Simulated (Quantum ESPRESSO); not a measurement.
# Angle-resolved view of the (100) face of rock-salt TaN (8-atom slab)

Wanted: the bands by layer, the work function or ionisation potential, and valence spectra of the (100) face of rock-salt TaN (8-atom slab). Spin–orbit coupling is left out of the bands unless a step names it.

Main program and level: Quantum ESPRESSO 7.5; DFT, PBEsol, plane waves, ultrasoft GBRV pseudopotentials, scalar-relativistic.

## Step 1: Starting point

The cell holds 8 atoms: 4 N and 4 Ta. Cell: a = 3.082 Å, b = 4.358 Å, c = 19.537 Å, α = 90.0°, β = 90.0°, γ = 135.0°. It derives from TaN. How the cell was made: stoichiometric; both faces alike; atoms in the cell: 8. Regions: L1, 2 atoms (1 N and 1 Ta); L2, 2 atoms (1 N and 1 Ta); L3, 2 atoms (1 N and 1 Ta); rest, 2 atoms (1 N and 1 Ta). Vacuum lies along c.

## Step 2: Relaxation

Levels and vacuum steps follow bond lengths, so the atoms are relaxed first. 4 atoms are held to stand for the bulk.

relax.in

```
&control
  calculation = 'relax'
  prefix = 'pes'
  outdir = './tmp'
  pseudo_dir = './pp'
  tprnfor = .true.
  nstep = 45
  forc_conv_thr = 0.00117
/
&system
  ibrav = 0
  nat = 8
  ntyp = 2
  ecutwfc = 40.0
  ecutrho = 200.0
  occupations = 'smearing'
  nbnd = 45
  smearing = 'fd'
  degauss = 0.00147
  nspin = 2
  starting_magnetization(2) = -0.046
/
&electrons
  conv_thr = 4.8e-08
  mixing_beta = 0.3
  electron_maxstep = 120
  mixing_mode = 'local-TF'
/
&ions
/
ATOMIC_SPECIES
N 14.0070 n_pbesol_v1.2.uspp.F.UPF
Ta 180.9479 ta_pbesol_v1.uspp.F.UPF
CELL_PARAMETERS angstrom
 3.081571352 0.000000000 0.000000000
 -3.081571352 3.081571352 0.000000000
 0.000000000 0.000000000 19.537000000
ATOMIC_POSITIONS crystal
N 1.000000000 1.000000000 0.667297947
Ta 1.000000000 0.500000000 0.667297947
N 1.000000000 0.500000000 0.555765982 0 0 0
Ta 1.000000000 1.000000000 0.555765982 0 0 0
N 1.000000000 1.000000000 0.444234018 0 0 0
Ta 1.000000000 0.500000000 0.444234018 0 0 0
N 1.000000000 0.500000000 0.332702053
Ta 1.000000000 1.000000000 0.332702053
K_POINTS automatic
10 10 1 0 0 0
```

Run with:

```
> OMP_NUM_THREADS=1 mpirun -n 4 pw.x -nk 4 -in relax.in > relax.out
```

Output:

```text
Program PWSCF v.7.5 starts

     This program is part of the open-source Quantum ESPRESSO suite
     for quantum simulation of materials; please cite
         "P. Giannozzi et al., J. Phys.:Condens. Matter 21 395502 (2009);
         "P. Giannozzi et al., J. Phys.:Condens. Matter 29 465901 (2017);
         "P. Giannozzi et al., J. Chem. Phys. 152 154105 (2020);
          URL
     in publications or presentations arising from this work. More details at

     Parallel version (MPI & OpenMP), running on       4 processor cores
     Number of MPI processes:                 4
     Threads/MPI process:                     1

     MPI processes distributed on     1 nodes
     146983 MiB available memory on the printing compute node when the environment starts

     Current dimensions of program PWSCF are:
     Max number of different atomic species (ntypx) = 10
     Max number of k-points (npk) =  40000
     Max angular momentum in pseudopotentials (lmaxx) =  4
     Message from routine setup:
     using ibrav=0 with symmetry is DISCOURAGED, use correct ibrav instead

     K-points division:     npool     =       4
     Subspace diagonalization in iterative solution of the eigenvalue problem:
     a serial algorithm will be used

     G-vector sticks info
     --------------------
     sticks:   dense  smooth     PW     G-vecs:    dense   smooth      PW
     Sum         545     437    137                59743    42833    7611

     Using Slab Decomposition

     bravais-lattice index     =            0
     lattice parameter (alat)  =       5.8233  a.u.
     unit-cell volume          =    1251.9844 (a.u.)^3
     number of atoms/cell      =            8
     number of atomic types    =            2
     number of electrons       =        72.00
     number of Kohn-Sham states=           45
     kinetic-energy cutoff     =      40.0000  Ry
     charge density cutoff     =     200.0000  Ry
     scf convergence threshold =      4.8E-08
     mixing beta               =       0.3000
     number of iterations used =            8  local-TF  mixing
     energy convergence thresh.=      1.0E-04
     force convergence thresh. =      1.2E-03
     Exchange-correlation= SLA  PW   PSX  PSC
                           (   1   4  10   8   0   0   0)
     nstep                     =           45

     celldm(1)=   5.823326  celldm(2)=   0.000000  celldm(3)=   0.000000
     celldm(4)=   0.000000  celldm(5)=   0.000000  celldm(6)=   0.000000

     crystal axes: (cart. coord. in units of alat)
               a(1) = (   1.000000   0.000000   0.000000 )
               a(2) = (  -1.000000   1.000000   0.000000 )
               a(3) = (   0.000000   0.000000   6.339947 )

     reciprocal axes: (cart. coord. in units 2 pi/alat)
               b(1) = (  1.000000  1.000000 -0.000000 )
               b(2) = (  0.000000  1.000000  0.000000 )
               b(3) = (  0.000000 -0.000000  0.157730 )

     PseudoPot. # 1 for N  read from file:
     ./pp/n_pbesol_v1.2.uspp.F.UPF
     Pseudo is Ultrasoft + core correction, Zval =  5.0
     Generated by new atomic code, or converted to UPF format
     Using radial grid of  729 points,  4 beta functions with:
                l(1) =   0
                l(2) =   0
                l(3) =   1
                l(4) =   1
     Q(r) pseudized with  8 coefficients,  rinner =    0.900   0.900   0.900

     PseudoPot. # 2 for Ta read from file:
     ./pp/ta_pbesol_v1.uspp.F.UPF
     Pseudo is Ultrasoft + core correction, Zval = 13.0
     Generated by new atomic code, or converted to UPF format
     Using radial grid of  921 points,  7 beta functions with:
                l(1) =   0
                l(2) =   0
                l(3) =   1
                l(4) =   1
                l(5) =   2
                l(6) =   2
                l(7) =   3
     Q(r) pseudized with  6 coefficients,  rinner =    1.300   1.300   1.300
                                                       1.300   1.300   1.300
                                                       1.300

     atomic species   valence    mass     pseudopotential
     N                 5.00    14.00700     N ( 1.00)
     Ta               13.00   180.94790     Ta( 1.00)

     Starting magnetic structure
     atomic species   magnetization
     N               0.000
     Ta             -0.046

     16 Sym. Ops., with inversion, found ( 8 have fractional translation)

   Cartesian axes

     site n.     atom                  positions (alat units)
         1        N      tau(   1) = (   0.0000000   1.0000000   4.2306338  )
         2        Ta     tau(   2) = (   0.5000000   0.5000000   4.2306338  )
         3        N      tau(   3) = (   0.5000000   0.5000000   3.5235270  )
         4        Ta     tau(   4) = (   0.0000000   1.0000000   3.5235270  )
         5        N      tau(   5) = (   0.0000000   1.0000000   2.8164203  )
         6        Ta     tau(   6) = (   0.5000000   0.5000000   2.8164203  )
         7        N      tau(   7) = (   0.5000000   0.5000000   2.1093135  )
         8        Ta     tau(   8) = (   0.0000000   1.0000000   2.1093135  )

     number of k points=    21  Fermi-Dirac smearing, width (Ry)=  0.0015
                       cart. coord. in units 2pi/alat
        k(    1) = (   0.0000000   0.0000000   0.0000000), wk =   0.0100000
        k(    2) = (   0.0000000   0.1000000   0.0000000), wk =   0.0400000
        k(    3) = (   0.0000000   0.2000000   0.0000000), wk =   0.0400000
        k(    4) = (   0.0000000   0.3000000   0.0000000), wk =   0.0400000
        k(    5) = (   0.0000000   0.4000000   0.0000000), wk =   0.0400000
        k(    6) = (   0.0000000  -0.5000000   0.0000000), wk =   0.0200000
        k(    7) = (   0.1000000   0.1000000   0.0000000), wk =   0.0400000
        k(    8) = (   0.1000000   0.2000000   0.0000000), wk =   0.0800000
        k(    9) = (   0.1000000   0.3000000   0.0000000), wk =   0.0800000
        k(   10) = (   0.1000000   0.4000000   0.0000000), wk =   0.0800000
        k(   11) = (   0.1000000   0.5000000   0.0000000), wk =   0.0400000
        k(   12) = (   0.2000000   0.2000000   0.0000000), wk =   0.0400000
        k(   13) = (   0.2000000   0.3000000   0.0000000), wk =   0.0800000
        k(   14) = (   0.2000000   0.4000000   0.0000000), wk =   0.0800000
        k(   15) = (   0.2000000   0.5000000   0.0000000), wk =   0.0400000
        k(   16) = (   0.3000000   0.3000000   0.0000000), wk =   0.0400000
        k(   17) = (   0.3000000   0.4000000   0.0000000), wk =   0.0800000
        k(   18) = (   0.3000000   0.5000000   0.0000000), wk =   0.0400000
[...]
atom    5 type  1   force =     0.00000000    0.00000000    0.00953302
     atom    6 type  2   force =     0.00000000    0.00000000   -0.04677816
     atom    7 type  1   force =     0.00000000    0.00000000   -0.00563092
     atom    8 type  2   force =     0.00000000    0.00000000    0.00271951

     Total force =     0.008843     Total SCF correction =     0.000010
     Energy error            =      4.4E-04 Ry
     Gradient error          =      5.6E-03 Ry/Bohr

     number of scf cycles    =   7
     number of bfgs steps    =   6

     energy             old  =    -647.8774093361 Ry
     energy             new  =    -647.8778483304 Ry

     CASE: energy            _new < energy            _old

     new trust radius        =       0.0367921873 bohr
     new conv_thr            =       0.0000000021 Ry

ATOMIC_POSITIONS (crystal)
N                1.0000000000        1.0000000000        0.6758822703
Ta               1.0000000000        0.5000000000        0.6612074368
N                1.0000000000        0.5000000000        0.5557659820    0   0   0
Ta               1.0000000000        1.0000000000        0.5557659820    0   0   0
N                1.0000000000        1.0000000000        0.4442340180    0   0   0
Ta               1.0000000000        0.5000000000        0.4442340180    0   0   0
N                1.0000000000        0.5000000000        0.3241177297
Ta               1.0000000000        1.0000000000        0.3387925632

     XML data file
     NEW-OLD atomic charge density approx. for the potential

[...]
Generating pointlists ...

[...]
per-process dynamical memory:   120.1 Mb

     Self-consistent Calculation

[...]
total energy              =    -647.87808044 Ry
     estimated scf accuracy    <       0.00000055 Ry

     total magnetization       =    -0.00 Bohr mag/cell
     absolute magnetization    =     0.00 Bohr mag/cell

     iteration #  6     ecut=    40.00 Ry     beta= 0.30
     Davidson diagonalization with overlap
     ethr =  7.63E-10,  avg # of iterations =  2.4

     negative rho (up, down):  1.950E-01 1.950E-01

     total cpu time spent up to now is      651.9 secs

     total energy              =    -647.87808053 Ry
     estimated scf accuracy    <       0.00000020 Ry

     total magnetization       =     0.00 Bohr mag/cell
     absolute magnetization    =     0.00 Bohr mag/cell

     iteration #  7     ecut=    40.00 Ry     beta= 0.30
     Davidson diagonalization with overlap
     ethr =  2.77E-10,  avg # of iterations =  2.1

     negative rho (up, down):  1.950E-01 1.950E-01

     total cpu time spent up to now is      657.9 secs

     total energy              =    -647.87808053 Ry
     estimated scf accuracy    <       0.00000011 Ry

     total magnetization       =     0.00 Bohr mag/cell
     absolute magnetization    =     0.00 Bohr mag/cell

     iteration #  8     ecut=    40.00 Ry     beta= 0.30
     Davidson diagonalization with overlap
     ethr =  1.48E-10,  avg # of iterations =  2.7

     negative rho (up, down):  1.950E-01 1.950E-01

     total cpu time spent up to now is      664.3 secs

     total energy              =    -647.87808054 Ry
     estimated scf accuracy    <       0.00000007 Ry

     total magnetization       =     0.00 Bohr mag/cell
     absolute magnetization    =     0.00 Bohr mag/cell

     iteration #  9     ecut=    40.00 Ry     beta= 0.30
     Davidson diagonalization with overlap
     ethr =  9.26E-11,  avg # of iterations =  2.0

     negative rho (up, down):  1.950E-01 1.950E-01

     total cpu time spent up to now is      670.4 secs

     total energy              =    -647.87808053 Ry
     estimated scf accuracy    <       0.00000002 Ry

     total magnetization       =     0.00 Bohr mag/cell
     absolute magnetization    =     0.00 Bohr mag/cell

     iteration # 10     ecut=    40.00 Ry     beta= 0.30
     Davidson diagonalization with overlap
     ethr =  2.39E-11,  avg # of iterations =  3.9

     negative rho (up, down):  1.950E-01 1.950E-01

     total cpu time spent up to now is      677.4 secs

     total energy              =    -647.87808054 Ry
     estimated scf accuracy    <          6.6E-09 Ry

     total magnetization       =    -0.00 Bohr mag/cell
     absolute magnetization    =     0.00 Bohr mag/cell

     iteration # 11     ecut=    40.00 Ry     beta= 0.30
     Davidson diagonalization with overlap
     ethr =  9.17E-12,  avg # of iterations =  2.2

     negative rho (up, down):  1.950E-01 1.950E-01

     total cpu time spent up to now is      683.7 secs

     total energy              =    -647.87808053 Ry
     estimated scf accuracy    <          4.1E-09 Ry

     total magnetization       =    -0.00 Bohr mag/cell
     absolute magnetization    =     0.00 Bohr mag/cell

     iteration # 12     ecut=    40.00 Ry     beta= 0.30
     Davidson diagonalization with overlap
     ethr =  5.65E-12,  avg # of iterations =  4.2

     negative rho (up, down):  1.950E-01 1.950E-01

     total cpu time spent up to now is      691.1 secs

     total energy              =    -647.87808053 Ry
     estimated scf accuracy    <          4.9E-09 Ry

     total magnetization       =    -0.00 Bohr mag/cell
     absolute magnetization    =     0.00 Bohr mag/cell

     iteration # 13     ecut=    40.00 Ry     beta= 0.30
     Davidson diagonalization with overlap
     ethr =  5.65E-12,  avg # of iterations =  2.0

     negative rho (up, down):  1.950E-01 1.950E-01

     Magnetic moment per site  (integrated on atomic sphere of radius R)
     atom   1 (R=0.270)  charge=  4.3293  magn=  0.0000
     atom   2 (R=0.270)  charge=  8.1483  magn=  0.0000
     atom   3 (R=0.270)  charge=  4.5179  magn= -0.0000
     atom   4 (R=0.270)  charge=  8.1880  magn= -0.0000
     atom   5 (R=0.270)  charge=  4.5179  magn= -0.0000
     atom   6 (R=0.270)  charge=  8.1880  magn= -0.0000
     atom   7 (R=0.270)  charge=  4.3293  magn=  0.0000
     atom   8 (R=0.270)  charge=  8.1483  magn=  0.0000

     total cpu time spent up to now is      697.1 secs

     End of self-consistent calculation

 ------ SPIN UP ------------

[...]
k = 0.0000-0.5000 0.0000 (  5344 PWs)   bands (ev):

[...]
9.3077   9.9551   9.9696  10.2428  10.4977

          k = 0.1000 0.4000 0.0000 (  5350 PWs)   bands (ev):

[...]
9.9659  10.2056  10.3375  10.3989  10.5126

          k = 0.1000 0.5000 0.0000 (  5346 PWs)   bands (ev):

[...]
10.2981  10.2981  10.4650  10.4650  10.5482

          k = 0.2000 0.2000 0.0000 (  5336 PWs)   bands (ev):

[...]
9.1804   9.5496   9.9901  10.1295  10.2262

          k = 0.2000 0.3000 0.0000 (  5374 PWs)   bands (ev):

[...]
9.5208   9.7492  10.1605  10.3981  10.5179

          k = 0.2000 0.4000 0.0000 (  5345 PWs)   bands (ev):

[...]
10.0417  10.4504  10.4898  10.6845  10.7780

          k = 0.2000 0.5000 0.0000 (  5348 PWs)   bands (ev):

[...]
10.4857  10.4857  10.9614  10.9614  11.0063

          k = 0.3000 0.3000 0.0000 (  5356 PWs)   bands (ev):

[...]
-28.0170 -27.9511 -27.8837 -27.8089 -27.7304 -27.7205 -27.6024 -27.5950
    -9.2896  -9.0352  -7.6856  -7.6349  -0.8735  -0.6502   0.2508   0.8716
     0.9922   1.2905   1.3610   1.4752   2.6074   2.6313   2.8931   3.1278
     3.9932   6.7150   6.8287   8.3389   9.0451   9.0969   9.6643   9.7565
     9.9197  10.3348  10.6679  10.6697  10.6761

          k = 0.3000 0.4000 0.0000 (  5355 PWs)   bands (ev):

   -61.2848 -61.2848 -61.2026 -61.1947 -28.2711 -28.2665 -28.1733 -28.1306
   -27.9568 -27.9489 -27.8925 -27.8381 -27.7562 -27.7433 -27.6500 -27.6417
    -9.2694  -9.1431  -7.7127  -7.6876  -0.5857  -0.3869   0.4945   0.8891
     1.0825   1.3455   1.5143   1.6248   2.4921   2.5264   2.9917   3.0629
     4.1693   5.7809   6.5629   7.4324   9.5914   9.6157  10.07
[key lines of the parts left out:]
the Fermi energy is     7.9651 ev
convergence has been achieved in  12 iterations
```

It took 16 min on 4 MPI ranks of Arm Neoverse V1, shared host; 63 min of CPU time.

The steps of the relaxation:

| step | energy less that of the first step (eV) | largest force (eV/Å) |
| --- | --- | --- |
| 1 | 0.0000 | 2.1948 |
| 2 | -0.2731 | 1.7755 |
| 3 | -0.4968 | 1.0470 |
| 4 | -0.5728 | 0.9439 |
| 5 | -0.5888 | 1.0665 |
| 6 | -0.5970 | 1.1528 |
| 7 | -0.6029 | 1.2027 |
| 8 | -0.6061 | 1.2100 |
| 9 | -0.6063 | 1.2019 |
| 10 | -0.6063 | 1.2016 |

The atoms that moved most (Å):

| atom | dx | dy | dz | length |
| --- | --- | --- | --- | --- |
| N7 | 0.000 | 0.000 | -0.172 | 0.172 |
| N1 | 0.000 | 0.000 | 0.172 | 0.172 |
| Ta8 | 0.000 | 0.000 | 0.120 | 0.120 |
| Ta2 | 0.000 | 0.000 | -0.120 | 0.120 |

Numbers from this step:

```
free energy  : -8814.8305 eV
Fermi energy : 7.954 eV
```

The relaxation ends 76 meV an atom lower, with a reported largest force of 1.2 eV/Å.

(Continued in part 2 of 5.)

[Logs are printed without paths, hosts, clocks, repeated set-up lines and the standing remarks that a program may print on its own settings, such as how far it seeks lower states.]

[Hosts, paths, dates, database ids (printed as entryN), source tags and the programs' standing remarks are cut or masked in the printed files.]

[Maps of the electrostatic potential energy from the unnamed code leave out the sawtooth potential of an applied field or a dipole correction, so their vacuum need not be flat; work functions include it.]
